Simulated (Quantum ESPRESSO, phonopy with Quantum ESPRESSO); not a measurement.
# PmS (Fm-3m): two roads to the force constants, part 2 of 4

Aim: phonons of PmS (Fm-3m) by perturbation theory and by displaced supercells.

Quantum ESPRESSO 7.5; DFT PBE, scalar-relativistic, plane waves, PseudoDojo norm-conserving, 4f in core pseudopotentials.

So far. Step 3 (Relaxation): Little changed from the start: no atom moved by 0.005 Å and no cell edge by 0.1 %. Step 4 (Ground state): The cell stands at -0.002 GPa, close enough for phonons. The relaxed cell has a = 5.696 Å (conventional setting).

### 5. Phonons on a q mesh

Linear response treats each wavevector in the unit cell, with no supercell; the 2×2×2 mesh fixes the range of the force constants to be had.

File ph.in:

```
phonons
&INPUTPH
  prefix       = 'x'
  outdir       = './tmp'
  fildyn       = 'x.dyn'
  tr2_ph       = 1.0d-18
  alpha_mix(1) = 0.4
  nmix_ph      = 8
  ldisp        = .true.
  nq1          = 2
  nq2          = 2
  nq3          = 2
/
```

Launch:

```console
> OMP_NUM_THREADS=1 mpirun -n 4 ph.x -nk 4 -in ph.in > ph.out
```

The log of the run:

```text
[banners, grids, parts of the stress and lines that vanish by symmetry left out]
[banner, memory and clock lines left out]
Program PHONON v.7.5

     ./tmp/x.save/

     IMPORTANT: XC functional enforced from input :
     Exchange-correlation= PBE
                           (   1   4   3   4   0   0   0)
     Any further DFT definition will be discarded
     Please, verify this is what you really want

     G-vector sticks info

     Reading collected, re-writing distributed wavefunctions in ./tmp/

     Dynamical matrices for ( 2, 2, 2)  uniform grid of q-points
     (   3 q-points):
       N         xq(1)         xq(2)         xq(3)
       1   0.000000000   0.000000000   0.000000000
       2   0.500000000  -0.500000000   0.500000000
       3   0.000000000  -1.000000000   0.000000000

     Number and degeneracy of irreps per q-point
       N         xq(1)         xq(2)         xq(3)   N irreps
       1   0.000000000   0.000000000   0.000000000       2
        3   3
       2   0.500000000  -0.500000000   0.500000000       4
        1   2   1   2
       3   0.000000000  -1.000000000   0.000000000       4
        1   1   2   2

     Calculation of q =    0.0000000   0.0000000   0.0000000

Possibly too few bands at point    1   0.00000   0.00000   0.00000

     phonons

     bravais-lattice index     =            2
     lattice parameter (alat)  =      10.7640  a.u.
     unit-cell volume          =     311.7921 (a.u.)^3
     number of atoms/cell      =            2
     number of atomic types    =            2
     kinetic-energy cut-off    =      44.0000  Ry
     charge density cut-off    =     176.0000  Ry
     convergence threshold     =      1.0E-18
     beta                      =       0.4000
     number of iterations used =            8
     Exchange-correlation= PBE
                           (   1   4   3   4   0   0   0)

     celldm(1)=   10.76403  celldm(2)=    0.00000  celldm(3)=    0.00000
     celldm(4)=    0.00000  celldm(5)=    0.00000  celldm(6)=    0.00000

     crystal axes: (cart. coord. in units of alat)
               a(1) = ( -0.5000  0.0000  0.5000 )
               a(2) = (  0.0000  0.5000  0.5000 )
               a(3) = ( -0.5000  0.5000  0.0000 )

     reciprocal axes: (cart. coord. in units 2 pi/alat)
               b(1) = ( -1.0000 -1.0000  1.0000 )
               b(2) = (  1.0000  1.0000  1.0000 )
               b(3) = ( -1.0000  1.0000 -1.0000 )

     Atoms inside the unit cell:

     Cartesian axes

     site n.  atom      mass           positions (alat units)
        1  Pm    144.9128   tau(    1) = (    0.00000    0.00000    0.00000  )
        2  S      32.0600   tau(    2) = (   -0.50000    0.50000    0.50000  )

     Computing dynamical matrix for
                    q = (   0.0000000   0.0000000   0.0000000 )

     49 Sym.Ops. (with q -> -q+G )

     G cutoff =  516.5388  (  12339 G-vectors)     FFT grid: ( 36, 36, 36)

     number of k points=    47  Marzari-Vanderbilt smearing, width (Ry)=  0.0200

     PseudoPot. # 1 for Pm read from file:
     ./pseudo/Pm.upf
     Pseudo is Norm-conserving + core correction, Zval = 11.0
     Using radial grid of 1734 points,  7 beta functions with:
                l(1) =   0
                l(2) =   0
                l(3) =   1
                l(4) =   1
                l(5) =   2
                l(6) =   2
                l(7) =   3

     PseudoPot. # 2 for S  read from file:
     ./pseudo/S.upf
     Pseudo is Norm-conserving + core correction, Zval =  6.0
     Using radial grid of 1148 points,  6 beta functions with:
                l(1) =   0
                l(2) =   0
                l(3) =   1
                l(4) =   1
                l(5) =   2
                l(6) =   2

     Mode symmetry, O_h (m-3m)  point group:

     Atomic displacements:
     There are    2 irreducible representations

     Representation     1      3 modes -  To be done

     Representation     2      3 modes -  To be done

     Alpha used in Ewald sum =   1.7000

     Representation #   1 modes #   1   2   3

     Self-consistent Calculation
      thresh= 1.000E-02 alpha_mix =  0.400 |ddv_scf|^2 =  2.631E-07
      thresh= 5.129E-05 alpha_mix =  0.400 |ddv_scf|^2 =  1.319E-08
      thresh= 1.148E-05 alpha_mix =  0.400 |ddv_scf|^2 =  7.910E-10
      thresh= 2.812E-06 alpha_mix =  0.400 |ddv_scf|^2 =  1.522E-11
      thresh= 3.901E-07 alpha_mix =  0.400 |ddv_scf|^2 =  4.009E-13
      thresh= 6.331E-08 alpha_mix =  0.400 |ddv_scf|^2 =  6.884E-14
      thresh= 2.624E-08 alpha_mix =  0.400 |ddv_scf|^2 =  4.852E-16
      thresh= 2.203E-09 alpha_mix =  0.400 |ddv_scf|^2 =  1.936E-18
      thresh= 1.391E-10 alpha_mix =  0.400 |ddv_scf|^2 =  4.365E-19

     End of self-consistent calculation

     Convergence has been achieved

     Representation #   2 modes #   4   5   6

     Self-consistent Calculation
      thresh= 1.000E-02 alpha_mix =  0.400 |ddv_scf|^2 =  7.224E-07
      thresh= 8.500E-05 alpha_mix =  0.400 |ddv_scf|^2 =  4.795E-08
      thresh= 2.190E-05 alpha_mix =  0.400 |ddv_scf|^2 =  1.928E-09
      thresh= 4.391E-06 alpha_mix =  0.400 |ddv_scf|^2 =  9.451E-11
      thresh= 9.722E-07 alpha_mix =  0.400 |ddv_scf|^2 =  1.147E-12
[...]
End of self-consistent calculation

     Convergence has been achieved

     Number of q in the star =    1
     List of q in the star:
          1   0.000000000   0.000000000   0.000000000

     Diagonalizing the dynamical matrix

     q = (    0.000000000   0.000000000   0.000000000 )

 **************************************************************************
     freq (    1) =      -0.008979 [THz] =      -0.299494 [cm-1]
     freq (    2) =      -0.008979 [THz] =      -0.299494 [cm-1]
     freq (    3) =      -0.008979 [THz] =      -0.299494 [cm-1]
     freq (    4) =       7.756587 [THz] =     258.731879 [cm-1]
     freq (    5) =       7.756587 [THz] =     258.731879 [cm-1]
     freq (    6) =       7.756587 [THz] =     258.731879 [cm-1]
 **************************************************************************

     Mode symmetry, O_h (m-3m)  point group:

     freq (   1-   3) =         -0.3  [cm-1]   --> T_1u G_15  G_4- I
     freq (   4-   6) =        258.7  [cm-1]   --> T_1u G_15  G_4- I

     Calculation of q =    0.5000000  -0.5000000   0.5000000
     [... set-up and bands at k+q left out ...]

     Mode symmetry, D_3d (-3m)  point group:

     Atomic displacements:
     There are    4 irreducible representations

     Representation     1      1 modes -  To be done

     Representation     2      2 modes -  To be done

     Representation     3      1 modes -  To be done

     Representation     4      2 modes -  To be done

     Message from routine init_vloc:
     Interpolation table for Vloc re-allocated

     Alpha used in Ewald sum =   1.7000

     Representation #   1 mode #   1

     Self-consistent Calculation

[...]
End of self-consistent calculation

     Convergence has been achieved

     Representation #   2 modes #   2   3

     Self-consistent Calculation

[...]
End of self-consistent calculation

     Convergence has been achieved

     Representation #   3 mode #   4

     Self-consistent Calculation

[...]
End of self-consistent calculation

     Convergence has been achieved

     Representation #   4 modes #   5   6

     Self-consistent Calculation

[...]
End of self-consistent calculation

     Convergence has been achieved

     Number of q in the star =    4
     List of q in the star:
          1   0.500000000  -0.500000000   0.500000000
          2   0.500000000   0.500000000  -0.500000000
          3  -0.500000000  -0.500000000  -0.500000000
          4   0.500000000  -0.500000000  -0.500000000

     Diagonalizing the dynamical matrix

     q = (    0.500000000  -0.500000000   0.500000000 )

 **************************************************************************
     freq (    1) =       1.861673 [THz] =      62.098714 [cm-1]
     freq (    2) =       3.043392 [THz] =     101.516633 [cm-1]
     freq (    3) =       3.043392 [THz] =     101.516633 [cm-1]
     freq (    4) =       7.748215 [THz] =     258.452641 [cm-1]
     freq (    5) =       7.748215 [THz] =     258.452641 [cm-1]
     freq (    6) =       8.123692 [THz] =     270.977209 [cm-1]
 **************************************************************************

     Mode symmetry, D_3d (-3m)  point group:

     freq (   1-   1) =         62.1  [cm-1]   --> A_2u L_2'
     freq (   2-   3) =        101.5  [cm-1]   --> E_u  L_3'
     freq (   4-   5) =        258.5  [cm-1]   --> E_g  L_3
     freq (   6-   6) =        271.0  [cm-1]   --> A_1g L_1

     Calculation of q =    0.0000000  -1.0000000   0.0000000
     [... set-up and bands at k+q left out ...]

     Mode symmetry, D_4h(4/mmm) point group:

     Atomic displacements:
     There are    4 irreducible representations

     Representation     1      1 modes -  To be done

     Representation     2      1 modes -  To be done

     Representation     3      2 modes -  To be done

     Representation     4      2 modes -  To be done

     Alpha used in Ewald sum =   1.7000

     Representation #   1 mode #   1

     Self-consistent Calculation

[...]
End of self-consistent calculation

     Convergence has been achieved

     Representation #   2 mode #   2

     Self-consistent Calculation

[...]
End of self-consistent calculation

     Convergence has been achieved

     Representation #   3 modes #   3   4

     Self-consistent Calculation

[...]
End of self-consistent calculation

     Convergence has been achieved

     Representation #   4 modes #   5   6

     Self-consistent Calculation

[...]
thresh= 8.461E-06 alpha_mix =  0.400 |ddv_scf|^2 =  2.954E-10

      thresh= 1.719E-06 alpha_mix =  0.400 |ddv_scf|^2 =  4.844E-12

      thresh= 2.201E-07 alpha_mix =  0.400 |ddv_scf|^2 =  2.237E-13

      thresh= 4.730E-08 alpha_mix =  0.400 |ddv_scf|^2 =  1.227E-14

      thresh= 1.108E-08 alpha_mix =  0.400 |ddv_scf|^2 =  5.238E-17

      thresh= 7.237E-10 alpha_mix =  0.400 |ddv_scf|^2 =  9.496E-18

      thresh= 3.082E-10 alpha_mix =  0.400 |ddv_scf|^2 =  8.734E-20

     End of self-consistent calculation

     Convergence has been achieved

     Number of q in the star =    3
     List of q in the star:
          1   0.000000000  -1.000000000   0.000000000
          2  -1.000000000   0.000000000   0.000000000
          3   0.000000000   0.000000000   1.000000000

     Diagonalizing the dynamical matrix

     q = (    0.000000000  -1.000000000   0.000000000 )

 **************************************************************************
     freq (    1) =       2.315413 [THz] =      77.233866 [cm-1]
     freq (    2) =       2.315413 [THz] =      77.233866 [cm-1]
     freq (    3) =       2.437074 [THz] =      81.292023 [cm-1]
     freq (    4) =       7.648668 [THz] =     255.132088 [cm-1]
     freq (    5) =       7.648668 [THz] =     255.132088 [cm-1]
     freq (    6) =       7.770604 [THz] =     259.199442 [cm-1]
 **************************************************************************

     Mode symmetry, D_4h(4/mmm) point group:

     freq (   1-   2) =         77.2  [cm-1]   --> E_u  X_5' M_5'
     freq (   3-   3) =         81.3  [cm-1]   --> A_2u X_4' M_4'
     freq (   4-   5) =        255.1  [cm-1]   --> E_u  X_5' M_5'
     freq (   6-   6) =        259.2  [cm-1]   --> A_2u X_4' M_4'


[key lines of the parts left out:]
the Fermi energy is    12.2167 ev
```

Run time: 4.3 min. Hardware: 4 MPI ranks of Intel Xeon Platinum 8488C (Sapphire Rapids), shared host.

Numbers from this step:

```
largest acoustic frequency at the zone centre before the sum rule  : -0.3 cm⁻¹
highest optical zone-centre mode (no LO-TO term)                   : 258.7 cm⁻¹
lowest optical zone-centre mode                                    : 258.7 cm⁻¹
lowest mode on the q mesh (acoustic ones at the zone centre apart) : 62.1 cm⁻¹
```

Frequencies (cm⁻¹) at each irreducible wavevector; negative means imaginary. Frequencies by wavevector:

```
q (fractions)  star  mode 1  mode 2  mode 3  mode 4  mode 5  mode 6
        0 0 0     1    -0.3    -0.3    -0.3   258.7   258.7   258.7
     0 0 -0.5     4    62.1   101.5   101.5   258.4   258.4     271
  0 -0.5 -0.5     3   77.23   77.23   81.29   255.1   255.1   259.2
```

The acoustic modes at Γ come out as far as 0.3 cm⁻¹ from zero, where they should vanish, a small numerical error.

### 6. Force constants in real space

The dynamical matrices of the mesh are Fourier-transformed to force constants in real space.

File q2r.in:

```
&INPUT
  fildyn = 'x.dyn'
  zasr   = 'simple'
  flfrc  = 'x.fc'
/
```

Launch:

```console
> q2r.x < q2r.in > q2r.out
```

The log of the run:

```text
[banners, grids, parts of the stress and lines that vanish by symmetry left out]
[banner, memory and clock lines left out]
Program Q2R v.7.5

  reading grid info from file x.dyn0

  reading force constants from file x.dyn1
  Dielectric Tensor not found
  nqs=            1
 q=   0.00000000  0.00000000  0.00000000
  reading force constants from file x.dyn2
  nqs=            4
 q=   0.50000000 -0.50000000  0.50000000
[...]
reading force constants from file x.dyn3
  nqs=            3
[...]
q=  -1.00000000  0.00000000  0.00000000
 q=   0.00000000  0.00000000  1.00000000

      q-space grid ok, #points =    8

      fft-check success (sum of imaginary terms < 10^-12)
```

Wall time 0.63 s (1 thread).

### 7. Interpolated phonon bands

From the force constants any wavevector is cheap; points of the mesh come back as solved, but for the sum rule and, in polar crystals, the LO-TO term at Γ; the rest is interpolation.

File matdyn.in:

```
&INPUT
  asr              = 'simple'
  flfrc            = 'x.fc'
  flfrq            = 'x.freq'
  flvec            = 'x.modes'
  q_in_band_form   = .true.
  q_in_cryst_coord = .true.
/
8
  0.0000000   0.0000000   0.0000000  12  ! GAMMA
 -0.0000000   0.5000000   0.5000000  12  ! X
 -0.0000000   0.6250000   0.3750000   1  ! U
 -0.3750000   0.3750000   0.0000000  12  ! K
  0.0000000   0.0000000   0.0000000  12  ! GAMMA
  0.0000000   0.5000000   0.0000000  12  ! L
 -0.2500000   0.5000000   0.2500000  12  ! W
 -0.0000000   0.5000000   0.5000000   1  ! X
```

Launch:

```console
> matdyn.x -in matdyn.in > matdyn.out
```

The log of the run:

```text
[banner, memory and clock lines left out]
Program MATDYN v.7.5

 mass for atomic type   1 not given; uses mass from file x.fc
 mass for atomic type   2 not given; uses mass from file x.fc
     Message from routine matdyn:
     Z* not found in file x.fc, TO-LO splitting at q=0 will be absent!
     Message from routine matdyn:
     Z* not found in file x.fc, TO-LO splitting at q=0 will be absent!

Note: The following floating-point exceptions are signalling: IEEE_UNDERFLOW_FLAG
```

It took 0.63 s on 1 thread.

Numbers from this step:

```
lowest frequency on the path      : 0 cm⁻¹
mean frequency                    : 169.3 cm⁻¹
widest gap in the phonon spectrum : 109, 248.1 cm⁻¹
Debye temperature (second moment) : 357 K
logarithmic mean frequency        : 140.9 cm⁻¹
```

Matdyn.x, sum rule simple. The phonon branches at the labelled points (cm⁻¹):

```
    point  branch 1  branch 2  branch 3  branch 4  branch 5  branch 6
        Γ         0         0         0       259       259       259
  halfway        48        48       103       249       262       262
        X        77        77        81       255       255       259
  halfway        79        80        83       255       256       261
        U        73        86        96       254       257       264
jump to K        73        86        96       254       257       264
  halfway        42        78        98       252       259       267
        Γ         0         0         0       259       259       259
  halfway        53        74        74       258       258       263
        L        62       102       102       258       258       271
  halfway        70        89       104       254       261       266
        W        73        73       108       248       263       263
  halfway        75        78        94       252       259       262
        X        77        77        81       255       255       259
```

The phonon branches as a text plot (rows in cm⁻¹):

```
    265 |  *******     **************     **********************
    254 |*************************************************  *****
    243 |                                                 **
    231 |
    220 |
    209 |
    198 |
    186 |
    175 |
    164 |
    152 |
    141 |
    130 |
    119 |
    107 |      ***        ******                   **********
     96 |     *   *      *      *              *******       *
     85 |    *     ************* *           **       **      ***
     73 |         ***** ****    ***         *        ************
     62 |   *    *          **    **       * ********
     51 |  *   **             **   *      ***
     40 |     *                 **  *    **
     28 | * **                    ***   **
     17 |  *                        *** *
      6 |**                          ***
         Γ           X  U|K            Γ         L        W     X
```

Lowest modes at the softest wavevector of the mesh; phase exp(i q.(R + tau)). The modes at q = (0.000, 0.000, 0.500) (shares of kinetic energy by element, %):

```
mode  frequency (cm⁻¹)  Pm %  S %
   1              62.1   100    0
   2             101.5   100    0
   3             101.5   100    0
   4             258.4     0  100
   5             258.4     0  100
   6             271.0     0  100
```

Displacements in mode 1 (62.1 cm⁻¹), the largest set to 1, in the home cell:
```
Pm1  1.00 -1.00  1.00
S2   0.00  0.00  0.00
```

Displacements in mode 3 (101.5 cm⁻¹), the largest set to 1, in the home cell:
```
Pm1 0.00 1.00 1.00
S2  0.00 0.00 0.00
```

Force constants by pair (phonopy on the run's constants); pairs near half the supercell's span include their periodic images. Pair force constants, by row:

```
atom  neighbour  distance (Å)  third of the trace (eV/Å²)  along the pair's line (eV/Å²)
 Pm1     itself             0                        5.61                              –
 Pm1          S         2.848                      -1.025                         -2.606
 Pm1         Pm         4.028                     -0.0685                         0.5312
 Pm1          S         4.933                     -0.1553                        -0.1553
 Pm1         Pm         5.696                       1.264                          1.264
  S2     itself             0                       7.476                              –
  S2         Pm         2.848                      -1.025                         -2.606
  S2          S         4.028                     -0.0589                         -0.222
  S2         Pm         4.933                     -0.1553                        -0.1553
  S2          S         5.696                     -0.6598                        -0.6598
```

Harmonic mean-square displacement, third of the trace. Mean-square displacements:

```
T (K)  Pm1 U_eq (Å²)  S2 U_eq (Å²)
    0        0.00151       0.00243
  100        0.00349       0.00351
  300        0.00975       0.00779
  600        0.01936       0.01497
```

Mode patterns, pair constants, displacements and means over the zone were worked out by phonopy from the force constants of q2r.x.

All branches are real along the path.

[end of part 2 of 4]

[Host names and launcher messages were left out of these logs when they were recorded.]

[Logs are printed without paths, hosts, clocks, repeated set-up lines and the standing remarks that a program may print on its own settings, such as how far it seeks lower states.]

[Hosts, paths, dates, database ids (printed as entryN), source tags and the programs' standing remarks are cut or masked in the printed files.]
